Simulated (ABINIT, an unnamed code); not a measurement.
# A GW chain in ABINIT: CuCl (Nantokite), part 2 of 3

Wanted: ground state, empty states, screening and self-energy for CuCl (Nantokite).

ABINIT 10.8.3; PBE and many-body steps on it, plane waves. Known limits of the many-body steps: not at the basis limit; d shell near the gap, gap tends to lie low; coarse k mesh.

So far. Step 2 (Ground state): The gap is direct, at Γ.

The database entry behind the starting cell differs from later determinations by our own check (0.1 to 0.3 % short, probably kX units), so it need not match the best structure at ambient conditions.

In doubt: a PseudoDojo file used here is known to give poor structures and forces, which bears on pressures, cells, forces and phonons.

## (3) Bands along the symmetry lines

Level of this step: DFT, PBE, plane waves, norm-conserving pseudopotentials (ABINIT).

Levels along a band path, at the cheap level, show where the edges lie and whether the meshes to come will hold them.

run.abi

```
acell 3*1.0 Angstrom
rprim 
  -0.000000000000 2.702850000000 2.702850000000
  2.702850000000 -0.000000000000 2.702850000000
  2.702850000000 2.702850000000 -0.000000000000
ntypat 2
znucl 29 17
natom 2
typat 1 2
xred 
  0.000000000000 0.000000000000 0.000000000000
  0.250000000000 0.250000000000 0.250000000000
pp_dirpath "pseudos"
pseudos "Cu.upf, Cl.upf"
ecut 42
iscf -2
irdden 1
kptopt 0
nkpt 50
kpt 
  0.00000000 0.00000000 0.00000000
  -0.06250000 -0.06250000 0.00000000
  -0.12500000 -0.12500000 0.00000000
  -0.18750000 -0.18750000 0.00000000
  -0.25000000 -0.25000000 0.00000000
  -0.31250000 -0.31250000 0.00000000
  -0.37500000 -0.37500000 0.00000000
  -0.43750000 -0.43750000 0.00000000
  -0.50000000 -0.50000000 0.00000000
  -0.48437500 -0.48437500 0.03125000
  -0.46875000 -0.46875000 0.06250000
  -0.45312500 -0.45312500 0.09375000
  -0.43750000 -0.43750000 0.12500000
  -0.42187500 -0.42187500 0.15625000
  -0.40625000 -0.40625000 0.18750000
  -0.39062500 -0.39062500 0.21875000
  -0.37500000 -0.37500000 0.25000000
  -0.37500000 0.00000000 0.37500000
  -0.32812500 0.00000000 0.32812500
  -0.28125000 0.00000000 0.28125000
  -0.23437500 0.00000000 0.23437500
  -0.18750000 0.00000000 0.18750000
  -0.14062500 0.00000000 0.14062500
  -0.09375000 0.00000000 0.09375000
  -0.04687500 0.00000000 0.04687500
  0.00000000 0.00000000 0.00000000
  0.00000000 0.00000000 0.06250000
  0.00000000 0.00000000 0.12500000
  0.00000000 0.00000000 0.18750000
  0.00000000 0.00000000 0.25000000
  0.00000000 0.00000000 0.31250000
  0.00000000 0.00000000 0.37500000
  0.00000000 0.00000000 0.43750000
  -0.00000000 -0.00000000 0.50000000
  -0.06250000 -0.03125000 0.46875000
  -0.12500000 -0.06250000 0.43750000
  -0.18750000 -0.09375000 0.40625000
  -0.25000000 -0.12500000 0.37500000
  -0.31250000 -0.15625000 0.34375000
  -0.37500000 -0.18750000 0.31250000
  -0.43750000 -0.21875000 0.28125000
  -0.50000000 -0.25000000 0.25000000
  -0.50000000 -0.28125000 0.21875000
  -0.50000000 -0.31250000 0.18750000
  -0.50000000 -0.34375000 0.15625000
  -0.50000000 -0.37500000 0.12500000
  -0.50000000 -0.40625000 0.09375000
  -0.50000000 -0.43750000 0.06250000
  -0.50000000 -0.46875000 0.03125000
  -0.50000000 -0.50000000 0.00000000
istwfk *1
nband 20
nbdbuf 2
tolwfr 1e-08
nstep 40
prtwf 0
prtvol 0
indata_prefix "in"
outdata_prefix "out"
tmpdata_prefix "tmp"
```

Started as:

```console
$ OMP_NUM_THREADS=1 mpirun -n 8 abinit run.abi > log
```

Numbers of over 12 decimals in the logs are rounded to 6 here.

Log:

```text
.Version 10.8.3 of ABINIT. v10.8.2 released Aug 2026.

 Symmetries : space group F-4 3 m (#216); Bravais cF (face-center cubic)
[... echo of the input left out ...]
== DATASET  1 ==================================================================
-   mpi_nproc: 8, omp_nthreads: 1 (-1 if OMP is not activated)

--- !DatasetInfo
iteration_state: {dtset: 1, }
dimensions: {natom: 2, nkpt: 50, mband: 20, nsppol: 1, nspinor: 1, nspden: 1, mpw: 3490, }
cutoff_energies: {ecut:  42.0, pawecutdg:  -1.0, }
electrons: {nelect:   2.60000000E+01, charge:   0.00000000E+00, occopt:   1.00000000E+00, tsmear:   1.00000000E-02, }

 Real(R)+Recip(G) space primitive vectors, cartesian coordinates (Bohr,Bohr^-1):
 R(1)=  0.0000000  5.1076463  5.1076463  G(1)= -0.0978924  0.0978924  0.0978924
 R(2)=  5.1076463  0.0000000  5.1076463  G(2)=  0.0978924 -0.0978924  0.0978924
 R(3)=  5.1076463  5.1076463  0.0000000  G(3)=  0.0978924  0.0978924 -0.0978924
 Unit cell volume ucvol=  2.6649707E+02 bohr^3
 Angles (23,13,12)=  6.00000000E+01  6.00000000E+01  6.00000000E+01 degrees

 getcut: wavevector=  0.0000  0.0000  0.0000  ngfft=  45  45  45
         ecut(hartree)=     42.000   => boxcut(ratio)=   2.08798

--- Pseudopotential description ------------------------------------------------
- Cu Generated using ONCVPSP code by D. R. Hamann
- 29.00000  19.00000  171031                  znucl, zion, pspdat
12 -101130 2 -1 1492                          pspcod,pspxc,lmax,lloc,mmax
     nproj     2     2     2
  pspatm : epsatm=   21.66068635
         --- l  ekb(1:nproj) -->
             0    5.018228   -0.401224
             1   -3.482181   -0.761012
             2   -6.875193   -2.519588
 pspatm: atomic psp has been read  and splines computed

- Cl Generated using ONCVPSP code by D. R. Hamann
- 17.00000   7.00000  171031                  znucl, zion, pspdat
12 -101130 2 -1 1028                          pspcod,pspxc,lmax,lloc,mmax
     nproj     2     2     2
  pspatm : epsatm=    9.12776517
         --- l  ekb(1:nproj) -->
[...]
pspatm: atomic psp has been read  and splines computed

--------------------------------------------------------------------------------

================================================================================
 prteigrs : about to open file out_EIG
 Non-SCF case, kpt    1 (  0.00000  0.00000  0.00000), residuals and eigenvalues=
  5.62E-09  8.00E-10  3.59E-09  6.11E-09  1.57E-09  1.91E-09  1.91E-09  6.50E-09
  6.03E-09  8.37E-09  2.57E-09  5.18E-09  7.31E-09  5.71E-09  2.72E-09  4.10E-09
  7.85E-09  5.22E-09  7.80E-09  9.33E-09
 -3.9179E+00 -2.3538E+00 -2.3538E+00 -2.3538E+00 -4.6254E-01 -1.7749E-02
 -1.7749E-02 -1.7749E-02  1.0957E-01  1.0957E-01  1.6453E-01  1.6453E-01
  1.6453E-01  1.8413E-01  4.0858E-01  4.0858E-01  4.0858E-01  5.8409E-01
  5.8409E-01  6.3249E-01
 Non-SCF case, kpt    2 ( -0.06250 -0.06250  0.00000), residuals and eigenvalues=
[...]
5.8525E-01  6.4435E-01
 Non-SCF case, kpt    3 ( -0.12500 -0.12500  0.00000), residuals and eigenvalues=
[...]
4.74E-09  7.25E-09  2.94E-07  1.13E-05
[...]
5.8864E-01  6.7718E-01
[...]
Non-SCF case, kpt   49 ( -0.50000 -0.46875  0.03125), residuals and eigenvalues=
[...]
6.2830E-01  6.6041E-01
 Non-SCF case, kpt   50 ( -0.50000 -0.50000  0.00000), residuals and eigenvalues=
[...]
-2.2495E-02 -2.2495E-02  1.0489E-01  1.1354E-01  1.1655E-01  1.2390E-01
  1.2390E-01  2.9018E-01  3.2753E-01  4.8643E-01  5.6732E-01  5.6732E-01
  6.2433E-01  6.6011E-01

--- !ResultsGS
iteration_state: {dtset: 1, }
comment   : Summary of ground state results
lattice_vectors:
- [ -0.0000000,   5.1076463,   5.1076463, ]
- [  5.1076463,  -0.0000000,   5.1076463, ]
- [  5.1076463,   5.1076463,  -0.0000000, ]
lattice_lengths: [   7.22330,    7.22330,    7.22330, ]
lattice_angles: [ 60.000,  60.000,  60.000, ] # degrees, (23, 13, 12)
lattice_volume:   2.6649707E+02
convergence: {deltae:  0.000E+00, res2:  0.000E+00, residm:  9.945E-09, diffor:  0.000E+00, }
etotal    :  -2.06036882E+02
entropy   :   0.00000000E+00
fermie    :   1.64529028E-01
cartesian_stress_tensor: null
pressure_GPa: null
xred      :
- [  0.0000E+00,   0.0000E+00,   0.0000E+00, Cu]
- [  2.5000E-01,   2.5000E-01,   2.5000E-01, Cl]
cartesian_forces: null
force_length_stats: {min: null, max: null, mean: null, }

 Integrated electronic density in atomic spheres:
 ------------------------------------------------
 Atom  Sphere_radius  Integrated_density
[...]
================================================================================

 ----iterations are completed or convergence reached----

 Mean square residual over all n,k,spin=   51.024E-10; max=  99.452E-10
 reduced coordinates (array xred) for    2 atoms
       0.000000000000      0.000000000000      0.000000000000
       0.250000000000      0.250000000000      0.250000000000

 cartesian coordinates (angstrom) at end:
[...]
length scales=  1.889726125908  1.889726125908  1.889726125908 bohr
              =  1.000000000000  1.000000000000  1.000000000000 angstroms
 prteigrs : about to open file out_EIG
 Eigenvalues (hartree) for nkpt=  50  k points:
 kpt#   1, nband= 20, wtk=  1.00000, kpt=  0.0000  0.0000  0.0000 (reduced coord)
[...]
kpt#   2, nband= 20, wtk=  1.00000, kpt= -0.0625 -0.0625  0.0000 (reduced coord)
[...]
kpt#   3, nband= 20, wtk=  1.00000, kpt= -0.1250 -0.1250  0.0000 (reduced coord)
[...]
kpt#  49, nband= 20, wtk=  1.00000, kpt= -0.5000 -0.4687  0.0313 (reduced coord)
[...]
0.55967    0.56778    0.62830    0.66041
 kpt#  50, nband= 20, wtk=  1.00000, kpt= -0.5000 -0.5000  0.0000 (reduced coord)
  -3.91791   -2.35380   -2.35379   -2.35379   -0.44063   -0.07847   -0.02250   -0.02250
   0.10489    0.11354    0.11655    0.12390    0.12390    0.29018    0.32753    0.48643
   0.56732    0.56732    0.62433    0.66011

== END DATASET(S) ==============================================================
================================================================================

 -outvars: echo values of variables after computation  --------
            nband          20
             nkpt          50
          spgroup         216
 [... the other variables as echoed above ...]

 Calculation completed.
```

This step gave:

| Property | Result |
| --- | --- |
| gap | 0.5333 eV |
| k of the valence top | 0, 0, 0 |
| k of the conduction bottom | 0, 0, 0 |
| least direct gap | 0.5333 eV |

The gap is 0.533 eV, as in the run before at this level.

Electronic bands along the path, in eV, zero at the top of the highest filled band:

```
    point  band 10  band 11  band 12  band 13  band 14  band 15  band 16  band 17
        Γ    -1.50     0.00     0.00     0.00     0.53     6.64     6.64     6.64
  halfway    -1.40    -0.64    -0.60    -0.60     2.81     4.95     8.15     8.15
        X    -1.39    -1.31    -1.11    -1.11     3.42     4.44     8.76    10.96
  halfway    -1.42    -1.35    -1.04    -1.04     3.70     4.63     8.52    10.18
        U    -1.42    -1.34    -1.03    -0.88     4.19     5.09     8.04     9.13
jump to K    -1.42    -1.34    -1.03    -0.88     4.19     5.09     8.04     9.13
  halfway    -1.44    -0.92    -0.73    -0.26     2.99     5.91     6.68     7.45
        Γ    -1.50     0.00     0.00     0.00     0.53     6.64     6.64     6.64
  halfway    -1.50    -0.84    -0.26    -0.26     2.19     6.00     7.14     7.14
        L    -1.42    -1.37    -0.57    -0.57     2.88     6.80     7.08     7.08
  halfway    -1.47    -1.32    -0.90    -0.69     4.13     5.57     6.98     8.22
        W    -1.59    -1.32    -1.12    -0.79     5.03     5.20     7.39     7.77
  halfway    -1.52    -1.32    -1.11    -0.91     4.04     4.77     8.30     9.07
        X    -1.39    -1.31    -1.11    -1.11     3.42     4.44     8.76    10.96
```

## (4) Empty states on the mesh, 6×6×6 mesh, 375 bands

The sums over transitions need many empty states on a uniform mesh; this step solves for them.

run.abi

```
acell 3*1.0 Angstrom
rprim 
  -0.000000000000 2.702850000000 2.702850000000
  2.702850000000 -0.000000000000 2.702850000000
  2.702850000000 2.702850000000 -0.000000000000
ntypat 2
znucl 29 17
natom 2
typat 1 2
xred 
  0.000000000000 0.000000000000 0.000000000000
  0.250000000000 0.250000000000 0.250000000000
pp_dirpath "pseudos"
pseudos "Cu.upf, Cl.upf"
ecut 42
ngkpt 6 6 6
nshiftk 1
shiftk 0 0 0
kptopt 1
chksymbreak 0
irdden 1
istwfk *1
nband 375
prtvol 0
optdriver 6
gwr_task "HDIAGO"
paral_kgb 0
occopt 1
indata_prefix "in"
outdata_prefix "out"
tmpdata_prefix "tmp"
```

Log:

```text
[banner, memory and clock lines left out]
.Version 10.8.3 of ABINIT. v10.8.2 released Aug 2026.

 Symmetries : space group F-4 3 m (#216); Bravais cF (face-center cubic)
[... echo of the input left out ...]
== DATASET  1 ==================================================================
-   mpi_nproc: 8, omp_nthreads: 1 (-1 if OMP is not activated)

--- !DatasetInfo
iteration_state: {dtset: 1, }
dimensions: {natom: 2, nkpt: 16, mband: 375, nsppol: 1, nspinor: 1, nspden: 1, mpw: 3490, }
cutoff_energies: {ecut:  42.0, pawecutdg:  -1.0, }
electrons: {nelect:   2.60000000E+01, charge:   0.00000000E+00, occopt:   1.00000000E+00, tsmear:   1.00000000E-02, }

.Using double precision arithmetic; gwpc =  8

- Reading GS density from: in_DEN

--- Pseudopotential description ------------------------------------------------
- Cu Generated using ONCVPSP code by D. R. Hamann
- 29.00000  19.00000  171031                  znucl, zion, pspdat
12 -101130 2 -1 1492                          pspcod,pspxc,lmax,lloc,mmax
     nproj     2     2     2
  pspatm : epsatm=   21.66068635
         --- l  ekb(1:nproj) -->
             0    5.018228   -0.401224
             1   -3.482181   -0.761012
             2   -6.875193   -2.519588
 pspatm: atomic psp has been read  and splines computed

- Cl Generated using ONCVPSP code by D. R. Hamann
- 17.00000   7.00000  171031                  znucl, zion, pspdat
12 -101130 2 -1 1028                          pspcod,pspxc,lmax,lloc,mmax
     nproj     2     2     2
  pspatm : epsatm=    9.12776517
         --- l  ekb(1:nproj) -->
             0    8.139296    0.698720
             1    3.821713    1.107519
             2   -2.938609   -0.805455
 pspatm: atomic psp has been read  and splines computed

   8.00499739E+02                                ecore*ucvol(ha*bohr**3)

 Total charge density [el/Bohr^3]
)     Maximum=    4.4192E+00  at reduced coord.    0.0222    0.0444    0.9111
)     Minimum=    1.8561E-03  at reduced coord.    0.5111    0.4889    0.4889
   Integrated=    2.6000E+01

 === KS gaps after direct diagonalization ===
 Direct band gap semiconductor
 Fundamental gap:     0.533 (eV)
   VBM:     4.477 (eV) at k: [ 0.0000E+00,  0.0000E+00,  0.0000E+00]
   CBM:     5.010 (eV) at k: [ 0.0000E+00,  0.0000E+00,  0.0000E+00]
 Direct gap:         0.533 (eV) at k: [ 0.0000E+00,  0.0000E+00,  0.0000E+00]

== END DATASET(S) ==============================================================

 -outvars: echo values of variables after computation  --------
           etotal      0.0000000000E+00
            nband         375
             nkpt          16
          spgroup         216
 [... the other variables as echoed above ...]

 Calculation completed.
```

Numbers from this step:

```yaml
gap: 0.5332 eV
k_of_the_valence_top: 0, 0, 0
k_of_the_conduction_bottom: 0, 0, 0
least_direct_gap: 0.5332 eV
k_points_computed: 16
lowest_point_of_the_top_converged_band_above_the_valence_top: 237.5417 eV
```

On this mesh the gap is 0.533 eV.

## (5) Screening, 6×6×6 mesh, 367 bands, screening to 326.5 eV

The RPA dielectric matrix is built and inverted for each q.

This step: RPA screening on PBE, plane waves, norm-conserving pseudopotentials.

run.abi, as its differences from that of step 4:

```diff
@@ -20,10 +20,11 @@
 chksymbreak 0
-irdden 1
 istwfk *1
-nband 375
-prtvol 0
-optdriver 6
-gwr_task "HDIAGO"
-paral_kgb 0
 occopt 1
+irdwfk 1
+optdriver 3
+nband 367
+ecuteps 12
+inclvkb 2
+awtr 1
+symchi 1
 indata_prefix "in"
```

Log:

```text
.Version 10.8.3 of ABINIT. v10.8.2 released Aug 2026.

 Symmetries : space group F-4 3 m (#216); Bravais cF (face-center cubic)
[... echo of the input left out ...]
== DATASET  1 ==================================================================
-   mpi_nproc: 8, omp_nthreads: 1 (-1 if OMP is not activated)

--- !DatasetInfo
iteration_state: {dtset: 1, }
dimensions: {natom: 2, nkpt: 16, mband: 367, nsppol: 1, nspinor: 1, nspden: 1, mpw: 3490, }
cutoff_energies: {ecut:  42.0, pawecutdg:  -1.0, }
electrons: {nelect:   2.60000000E+01, charge:   0.00000000E+00, occopt:   1.00000000E+00, tsmear:   1.00000000E-02, }

 SCREENING: Calculation of the susceptibility and dielectric matrices

 Based on a program developped by R.W. Godby, V. Olevano, G. Onida, and L. Reining.
 Incorporated in ABINIT by V. Olevano, G.-M. Rignanese, and M. Torrent.
.Using double precision arithmetic ; gwpc =  8

[... cell and pseudopotentials left out ...]
--------------------------------------------------------------------------------

 ==== K-mesh for the wavefunctions ====
 Number of points in the irreducible wedge :    16
[... list of points left out ...]
 Together with 24 symmetry operations and time-reversal symmetry
 yields   216 points in the full Brillouin Zone.

 ==== Q-mesh for the screening function ====
 Number of points in the irreducible wedge :    16
[... list of points left out ...]
 Together with 24 symmetry operations and time-reversal symmetry
 yields   216 points in the full Brillouin Zone.

 setmesh: FFT mesh size selected  =    32x   32x   32
          total number of points  =        32768

 vcoul_init : cutoff-mode = AUXILIARY_FUNCTION
 q-points for optical limit:   1
     1)      0.000010    0.000020    0.000030

- screening: taking advantage of time-reversal symmetry
- Maximum band index for partially occupied states nbvw = 13
- Remaining bands to be divided among processors   nbcw = 354
- Number of bands treated by each node ~44

 Number of electrons calculated from density =   26.0000; Expected =   26.0000
 average of density, n =  0.097562
 r_s =    1.3475
 omega_plasma =   30.1298 [eV]

 calculating chi0 at frequencies [eV] :
  1    0.000000E+00    0.000000E+00
  2    0.000000E+00    3.012979E+01

--------------------------------------------------------------------------------
  q-point number  1        q = ( 0.000000, 0.000000, 0.000000) [r.l.u.]
--------------------------------------------------------------------------------
[... chi0 elements left out ...]
 For q-point:  0.000010 0.000020 0.000030
  dielectric constant =   7.7655
  dielectric constant without local fields =   8.2007

  Average fulfillment of the sum rule on Im[epsilon] for q-point    1 :     82.46  [%]
[... wings left out ...]
  q-point number  2        q = ( 0.166667, 0.000000, 0.000000) [r.l.u.]
--------------------------------------------------------------------------------
[... chi0 elements left out ...]
  Average fulfillment of the sum rule on Im[epsilon] for q-point    2 :     90.32  [%]

 [... 14 further q-points ...]
```

This step gave:

```yaml
eps_infinity_with_local_fields_on_this_mesh_along_the_program_s_q_direction: 7.766
the_same_without_local_fields: 8.201
plasma_frequency: 30.13 eV
plane_waves_in_the_screening_matrix: 531
```

Local fields lower ε∞ by 5 %.

(Continued in part 3 of 3.)

[Paths, hosts, dates, memory and timing lines, banners, echoed tables and standing remarks are left out of the program output.]

[Logs are printed without paths, hosts, clocks, repeated set-up lines and the standing remarks that a program may print on its own settings, such as how far it seeks lower states.]

[Runs of the session that timed out or met a known fault of the program may be left out.]

[Hosts, paths, dates, database ids (printed as entryN), source tags and the programs' standing remarks are cut or masked in the printed files.]

[G0W0 gaps are taken among the corrected bands and points alone; a level outside them can change the order at an edge.]

[Where the unnamed code stands beside ABINIT at settings called matched, ABINIT's density can come from a denser mesh and the files from another edition; pairs whose starting gaps differed by over 0.03 eV were left out, so agreement reads better than it is.]
